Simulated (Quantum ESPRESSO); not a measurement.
# Bands by layer and vacuum level of monolayer HfNCl, strain -4 %, part 3 of 4

Aim: the bands that angle-resolved photoemission would see on monolayer HfNCl, strain -4 %, and the vacuum level. Spin–orbit coupling is left out of the bands unless a step names it.

Quantum ESPRESSO 7.5; DFT, PBEsol, plane waves, ultrasoft GBRV pseudopotentials, scalar-relativistic.

So far, gap on the k-mesh (eV): step 2 (relaxation) 2.41.

## Step 5: Bands by layer

The bands are solved at chosen points on the fixed potential, and their plane-wave coefficients give each state's share by layer.

Input file bands.in:

```
&control
  calculation = 'bands'
  prefix = 'pes'
  outdir = './tmp'
  pseudo_dir = './pp'
  verbosity = 'high'
/
&system
  ibrav = 0
  nat = 6
  ntyp = 3
  ecutwfc = 40.0
  ecutrho = 200.0
  occupations = 'smearing'
  nbnd = 32
  smearing = 'fd'
  degauss = 0.00147
/
&electrons
  conv_thr = 3.6e-08
  mixing_beta = 0.3
  electron_maxstep = 120
  mixing_mode = 'local-TF'
  diago_full_acc = .true.
/
ATOMIC_SPECIES
Cl 35.4500 cl_pbesol_v1.4.uspp.F.UPF
Hf 178.4900 hf_pbesol_v1.uspp.F.UPF
N 14.0070 n_pbesol_v1.2.uspp.F.UPF
CELL_PARAMETERS angstrom
 3.422003270 0.000000000 0.000000000
 -1.711001630 2.963540380 0.000000000
 0.000000000 0.000000000 21.205206340
ATOMIC_POSITIONS crystal
Cl 0.333333330 0.666666670 0.649773270
Hf 0.666666670 0.333333330 0.563707550
N 0.000000000 0.000000000 0.540164970
N 0.666666670 0.333333330 0.459835030
Hf 0.000000000 0.000000000 0.436292450
Cl 0.333333330 0.666666670 0.350226730
K_POINTS crystal
48
 0.33333333 0.33333333 0.00000000 1
 0.31666667 0.31666667 0.00000000 1
 0.30000000 0.30000000 0.00000000 1
 0.28333333 0.28333333 0.00000000 1
 0.26666667 0.26666667 0.00000000 1
 0.25000000 0.25000000 0.00000000 1
 ! [... 40 more points ...]
 0.36666667 0.26666667 0.00000000 1
 0.35000000 0.30000000 0.00000000 1
```

Launch:

```bash
> OMP_NUM_THREADS=1 mpirun -n 4 pw.x -nk 4 -in bands.in > bands.out
```

The log of the run:

```text
[banner, memory and clock lines left out]
Program PWSCF v.7.5 starts

          URL

     Atomic positions and unit cell read from directory:
     ./tmp/pes.save/

     Message from routine setup:
     using ibrav=0 with symmetry is DISCOURAGED, use correct ibrav instead

     G-vector sticks info

     bravais-lattice index     =            0
     lattice parameter (alat)  =       6.4666  a.u.
     unit-cell volume          =    1451.2104 (a.u.)^3
     number of atoms/cell      =            6
     number of atomic types    =            3
     number of electrons       =        48.00
     number of Kohn-Sham states=           32
     kinetic-energy cutoff     =      40.0000  Ry
     charge density cutoff     =     200.0000  Ry
     Exchange-correlation= SLA  PW   PSX  PSC
                           (   1   4  10   8   0   0   0)

     celldm(1)=   6.466649  celldm(2)=   0.000000  celldm(3)=   0.000000
     celldm(4)=   0.000000  celldm(5)=   0.000000  celldm(6)=   0.000000

     crystal axes: (cart. coord. in units of alat)
               a(1) = (   1.000000   0.000000   0.000000 )
               a(2) = (  -0.500000   0.866025   0.000000 )
               a(3) = (   0.000000   0.000000   6.196723 )

     reciprocal axes: (cart. coord. in units 2 pi/alat)
               b(1) = (  1.000000  0.577351 -0.000000 )
               b(2) = (  0.000000  1.154701  0.000000 )
               b(3) = (  0.000000 -0.000000  0.161376 )

     PseudoPot. # 1 for Cl read from file:
     ./pp/cl_pbesol_v1.4.uspp.F.UPF
     Pseudo is Ultrasoft + core correction, Zval =  7.0
     Generated by new atomic code, or converted to UPF format
     Using radial grid of  909 points,  6 beta functions with:
                l(1) =   0
                l(2) =   0
                l(3) =   1
                l(4) =   1
                l(5) =   2
                l(6) =   2
     Q(r) pseudized with  8 coefficients,  rinner =    1.300   1.300   1.300
                                                       1.300   1.300

     PseudoPot. # 2 for Hf read from file:
     ./pp/hf_pbesol_v1.uspp.F.UPF
     Pseudo is Ultrasoft + core correction, Zval = 12.0
     Generated by new atomic code, or converted to UPF format
     Using radial grid of  921 points,  8 beta functions with:
                l(1) =   0
                l(2) =   0
                l(3) =   0
                l(4) =   1
                l(5) =   1
                l(6) =   2
                l(7) =   2
                l(8) =   3
     Q(r) pseudized with  6 coefficients,  rinner =    1.200   1.200   1.200
                                                       1.200   1.200   1.200
                                                       1.200

     PseudoPot. # 3 for N  read from file:
     ./pp/n_pbesol_v1.2.uspp.F.UPF
     Pseudo is Ultrasoft + core correction, Zval =  5.0
     Generated by new atomic code, or converted to UPF format
     Using radial grid of  729 points,  4 beta functions with:
                l(1) =   0
                l(2) =   0
                l(3) =   1
                l(4) =   1
     Q(r) pseudized with  8 coefficients,  rinner =    0.900   0.900   0.900

     atomic species   valence    mass     pseudopotential
     Cl                7.00    35.45000     Cl( 1.00)
     Hf               12.00   178.49000     Hf( 1.00)
     N                 5.00    14.00700     N ( 1.00)

     12 Sym. Ops., with inversion, found ( 6 have fractional translation)

                                    s                        frac. trans.

      isym =  1     identity

 cryst.   s( 1) = (     1          0          0      )
                  (     0          1          0      )
                  (     0          0          1      )

 cart.    s( 1) = (  1.0000000  0.0000000  0.0000000 )
                  (  0.0000000  1.0000000  0.0000000 )
                  (  0.0000000  0.0000000  1.0000000 )

      isym =  2     180 deg rotation - cart. axis [1,0,0]

 cryst.   s( 2) = (     1          0          0      )    f =(  0.3333333 )
                  (    -1         -1          0      )       ( -0.3333333 )
                  (     0          0         -1      )       (  0.0000000 )

 cart.    s( 2) = (  1.0000000 -0.0000000  0.0000000 )    f =(  0.5000000 )
                  (  0.0000000 -1.0000000  0.0000000 )       ( -0.2886750 )
                  (  0.0000000  0.0000000 -1.0000000 )       (  0.0000000 )

      isym =  3     120 deg rotation - cryst. axis [0,0,1]

 cryst.   s( 3) = (     0          1          0      )
                  (    -1         -1          0      )
                  (     0          0          1      )

 cart.    s( 3) = ( -0.5000000 -0.8660258  0.0000000 )
                  (  0.8660250 -0.5000000  0.0000000 )
                  (  0.0000000  0.0000000  1.0000000 )

      isym =  4     120 deg rotation - cryst. axis [0,0,-1]

 cryst.   s( 4) = (    -1         -1          0      )
                  (     1          0          0      )
                  (     0          0          1      )

 cart.    s( 4) = ( -0.5000000  0.8660258  0.0000000 )
                  ( -0.8660250 -0.5000000  0.0000000 )
                  (  0.0000000  0.0000000  1.0000000 )

      isym =  5     180 deg rotation - cryst. axis [0,1,0]

 cryst.   s( 5) = (    -1         -1          0      )    f =(  0.3333333 )
                  (     0          1          0      )       ( -0.3333333 )
                  (     0          0         -1      )       (  0.0000000 )

 cart.    s( 5) = ( -0.5000000 -0.8660258  0.0000000 )    f =(  0.5000000 )
                  ( -0.8660250  0.5000000  0.0000000 )       ( -0.2886750 )
                  (  0.0000000  0.0000000 -1.0000000 )       (  0.0000000 )

      isym =  6     180 deg rotation - cryst. axis [1,1,0]

 cryst.   s( 6) = (     0          1          0      )    f =(  0.3333333 )
                  (     1          0          0      )       ( -0.3333333 )
                  (     0          0         -1      )       (  0.0000000 )

 cart.    s( 6) = ( -0.5000000  0.8660258  0.0000000 )    f =(  0.5000000 )
                  (  0.8660250  0.5000000  0.0000000 )       ( -0.2886750 )
                  (  0.0000000  0.0000000 -1.0000000 )       (  0.0000000 )

      isym =  7     inversion

 cryst.   s( 7) = (    -1          0          0      )    f =(  0.3333333 )
                  (     0         -1          0      )       ( -0.3333333 )
                  (     0          0         -1      )       (  0.0000000 )

 cart.    s( 7) = ( -1.0000000 -0.0000000  0.0000000 )    f =(  0.5000000 )
                  (  0.0000000 -1.0000000  0.0000000 )       ( -0.2886750 )
                  (  0.0000000  0.0000000 -1.0000000 )       (  0.0000000 )

[...]
5        Hf     tau(   5) = (  0.0000000  0.0000000  0.4362924  )
         6        Cl     tau(   6) = (  0.3333333  0.6666667  0.3502267  )

     number of k points=    48  Fermi-Dirac smearing, width (Ry)=  0.0015
                       cart. coord. in units 2pi/alat
        k(    1) = (   0.3333333   0.5773505   0.0000000), wk =   0.0416667
        k(    2) = (   0.3166667   0.5484830   0.0000000), wk =   0.0416667
        k(    3) = (   0.3000000   0.5196155   0.0000000), wk =   0.0416667
        k(    4) = (   0.2833333   0.4907480   0.0000000), wk =   0.0416667
        k(    5) = (   0.2666667   0.4618804   0.0000000), wk =   0.0416667
        k(    6) = (   0.2500000   0.4330129   0.0000000), wk =   0.0416667
        k(    7) = (   0.2333333   0.4041454   0.0000000), wk =   0.0416667
        k(    8) = (   0.2166667   0.3752779   0.0000000), wk =   0.0416667
        k(    9) = (   0.2000000   0.3464103   0.0000000), wk =   0.0416667
        k(   10) = (   0.1833333   0.3175428   0.0000000), wk =   0.0416667
        k(   11) = (   0.1666667   0.2886753   0.0000000), wk =   0.0416667
        k(   12) = (   0.1500000   0.2598077   0.0000000), wk =   0.0416667
        k(   13) = (   0.1333333   0.2309402   0.0000000), wk =   0.0416667
        k(   14) = (   0.1166667   0.2020727   0.0000000), wk =   0.0416667
        k(   15) = (   0.1000000   0.1732052   0.0000000), wk =   0.0416667
        k(   16) = (   0.0833333   0.1443376   0.0000000), wk =   0.0416667
[...]
cryst. coord.
[...]
k(   41) = (   0.4666667   0.0666667   0.0000000), wk =   0.0416667
        k(   42) = (   0.4500000   0.1000000   0.0000000), wk =   0.0416667
        k(   43) = (   0.4333333   0.1333333   0.0000000), wk =   0.0416667
        k(   44) = (   0.4166667   0.1666667   0.0000000), wk =   0.0416667
        k(   45) = (   0.4000000   0.2000000   0.0000000), wk =   0.0416667
        k(   46) = (   0.3833333   0.2333333   0.0000000), wk =   0.0416667
        k(   47) = (   0.3666667   0.2666667   0.0000000), wk =   0.0416667
        k(   48) = (   0.3500000   0.3000000   0.0000000), wk =   0.0416667

     Dense  grid:    69511 G-vectors     FFT dimensions: (  30,  30, 192)

     Smooth grid:    49451 G-vectors     FFT dimensions: (  27,  27, 162)

     Dynamical RAM for                 wfc:       3.03 MB

     Dynamical RAM for     wfc (w. buffer):       3.03 MB

     Dynamical RAM for           str. fact:       3.18 MB

     Dynamical RAM for           local pot:       0.00 MB

     Dynamical RAM for          nlocal pot:       9.84 MB

     Dynamical RAM for                qrad:       8.18 MB

     Dynamical RAM for          rho,v,vnew:       7.14 MB

     Dynamical RAM for           G-vectors:       4.35 MB

     Dynamical RAM for          h,s,v(r/c):       0.19 MB

     Dynamical RAM for          <psi|beta>:       0.05 MB

     Dynamical RAM for                 psi:       6.05 MB

     Dynamical RAM for                hpsi:       6.05 MB

     Dynamical RAM for                spsi:       6.05 MB

     Dynamical RAM for      wfcinit/wfcrot:       6.08 MB

     Dynamical RAM for           addusdens:     101.55 MB

     Check: negative core charge=   -0.000017

     The potential is recalculated from file :
     ./tmp/pes.save/charge-density

     negative rho (up, down):  2.510E-01 0.000E+00
     Starting wfcs are   42 randomized atomic wfcs

     Band Structure Calculation
     Davidson diagonalization with overlap

     Computing kpt #:     1  of    12 on this pool

     Computing kpt #:     2  of    12 on this pool

     Computing kpt #:     3  of    12 on this pool

     Computing kpt #:     4  of    12 on this pool

     Computing kpt #:     5  of    12 on this pool

     Computing kpt #:     6  of    12 on this pool

     Computing kpt #:     7  of    12 on this pool

     Computing kpt #:     8  of    12 on this pool

     Computing kpt #:     9  of    12 on this pool

     Computing kpt #:    10  of    12 on this pool

     Computing kpt #:    11  of    12 on this pool

     Computing kpt #:    12  of    12 on this pool

     ethr =  7.50E-11,  avg # of iterations = 52.0

     End of band structure calculation

          k = 0.3333 0.5774 0.0000 (  6186 PWs)   bands (ev):

   -60.0833 -60.0833 -29.1940 -29.1940 -29.0723 -28.9717 -28.8460 -28.8460
   -13.8737 -13.8702 -11.8628 -11.8628  -4.2328  -4.2328  -3.4376  -3.4116
    -3.4116  -2.8129  -2.7833  -1.9419  -1.9419  -0.9454  -0.9454   0.1411
     3.0171   3.9522   5.7468   5.7468   6.9098   7.0777   7.8124   7.8124

          k = 0.3167 0.5485 0.0000 (  6184 PWs)   bands (ev):

   -60.0840 -60.0828 -29.1979 -29.1943 -29.0669 -28.9680 -28.8537 -28.8386
   -13.8766 -13.8736 -11.9127 -11.8220  -4.3411  -4.1311  -3.5458  -3.3872
    -3.2898  -2.8321  -2.8098  -2.0072  -1.8337  -1.0618  -0.8340   0.1392
     3.0418   3.9775   5.7172   5.7836   6.8754   7.0442   7.7022   7.9062

          k = 0.3000 0.5196 0.0000 (  6184 PWs)   bands (ev):

   -60.0849 -60.0825 -29.2049 -29.1957 -29.0534 -28.9579 -28.8619 -28.8311
   -13.8859 -13.8842 -11.9740 -11.7893  -4.4218  -4.0660  -3.6430  -3.3103
    -3.1608  -2.8912  -2.8847  -2.0083  -1.7134  -1.1543  -0.7559   0.1323
     3.1180   4.0537   5.6976   5.8222   6.7754   6.9438   7.6025   7.9649

          k = 0.2833 0.4907 0.0000 (  6172 PWs)   bands (ev):

   -60.0859 -60.0823 -29.2108 -29.1961 -29.0357 -28.9429 -28.8702 -28.8236
   -13.9024 -13.9021 -12.0460 -11.7665  -4.4707  -4.0308  -3.7059  -3.2111
    -3.0820  -2.9603  -2.9583  -1.9579  -1.6118  -1.2094  -0.7145   0.1155
     3.2487   4.1783   5.6827   5.8568   6.6318   6.7922   7.5169   7.9909

          k = 0.2667 0.4619 0.0000 (  6182 PWs)   bands (ev):

[...]
k = 0.2500 0.4330 0.0000 (  6183 PWs)   bands (ev):

[...]
k = 0.2333 0.4041 0.0000 (  6179 PWs)   bands (ev):

[...]
k = 0.2167 0.3753 0.0000 (  6181 PWs)   bands (ev):

[...]
k = 0.2000 0.3464 0.0000 (  6203 PWs)   bands (ev):

[...]
k = 0.1833 0.3175 0.0000 (  6209 PWs)   bands (ev):

[...]
k = 0.1667 0.2887 0.0000 (  6205 PWs)   bands (ev):

[...]
k = 0.1500 0.2598 0.0000 (  6239 PWs)   bands (ev):

[...]
k = 0.1333 0.2309 0.0000 (  6239 PWs)   bands (ev):

[...]
k = 0.1167 0.2021 0.0000 (  6249 PWs)   bands (ev):

[...]
k = 0.1000 0.1732 0.0000 (  6243 PWs)   bands (ev):

[...]
k = 0.0833 0.1443 0.0000 (  6251 PWs)   bands (ev):

[...]
k = 0.4667 0.3464 0.0000 (  6164 PWs)   bands (ev):

[...]
k = 0.4500 0.3753 0.0000 (  6178 PWs)   bands (ev):

[...]
k = 0.4333 0.4041 0.0000 (  6184 PWs)   bands (ev):

[...]
k = 0.4167 0.4330 0.0000 (  6186 PWs)   bands (ev):

[...]
k = 0.4000 0.4619 0.0000 (  6178 PWs)   bands (ev):

[...]
k = 0.3833 0.4907 0.0000 (  6188 PWs)   bands (ev):

[...]
k = 0.3667 0.5196 0.0000 (  6170 PWs)   bands (ev):

   -60.0846 -60.0826 -29.2061 -29.2027 -29.0498 -28.9573 -28.8592 -28.8332
   -13.8833 -13.8826 -11.9597 -11.7963  -4.5210  -3.9872  -3.5823  -3.4460
    -3.0784  -2.8786  -2.8405  -2.0550  -1.7016  -1.2181  -0.6802   0.1291
     3.1098   4.0493   5.6971   5.8176   6.7925   6.9739   7.5176   8.0206

          k = 0.3500 0.5485 0.0000 (  6176 PWs)   bands (ev):

   -60.0840 -60.0829 -29.1967 -29.1966 -29.0663 -28.9679 -28.8531 -28.8391
   -13.8763 -13.8734 -11.9095 -11.8242  -4.3669  -4.1067  -3.5157  -3.4494
    -3.2580  -2.8317  -2.8018  -2.0169  -1.8294  -1.0790  -0.8153   0.1386
     3.0408   3.9769   5.7168   5.7833   6.8782   7.0487   7.6807   7.9235

     XML data file, pseudopotentials, collected wavefunctions

                                        0.00s GPU  (     680 calls)
```

Wall time 43 s (4 MPI ranks of Intel Xeon at 2.70GHz, shared host).

A(k,E), total over k along the path and E. Zero: valence-band maximum.

Ten even steps from '_' (0.0 eV⁻¹) to '@' (5.6 eV⁻¹), each cell a mean:
```
======----....::==****======++**==----==++++++++++++++======
......::--====------**%%##%%##==--::::....--++++==--::......
______..--======------==++==--------++****++::..::::..______
__..::..::::::--==++++++++++++++++==--..__..::::::....::..__
::....::______________......______________________::::__..::
::::::________________________________________________::::::
____________________________________________________________
____________________________________________________________
____________________________________________________________
____________________________________________________________
......________..::::::::::::::::::..__________________......
....::::::::::..__________________..::::--======++++==::....
--------::......::--++%%@@@@**--::::::::--::......__..::::--
::----====**####++++++::..::++**++++++==----::::::::------::
================**++::..__..::==++==++**##**++++++++========
::......----==++++--..::::::..::++++--....--==++++====::::::
**##%%**----====--==++**++****==::==**++++++++==++****####**
##**==**####++--==++++++##**++++++====****++========++****##
====================++++====++==--------::----::::::------==
::::::::::::::::::..__________..::::::::______________::::::
________________________________________::::::..::::::..____
____________________________________________________________
```
Columns: k along the path (Å⁻¹) from 0 to 2.90; rows upwards: E (eV) from -6.49 to 5.56.

(Part 3 of 4 ends here.)

[Logs are printed without paths, hosts, clocks, repeated set-up lines and the standing remarks that a program may print on its own settings, such as how far it seeks lower states.]

[Hosts, paths, dates, database ids (printed as entryN), source tags and the programs' standing remarks are cut or masked in the printed files.]

[Maps of the electrostatic potential energy from the unnamed code leave out the sawtooth potential of an applied field or a dipole correction, so their vacuum need not be flat; work functions include it.]
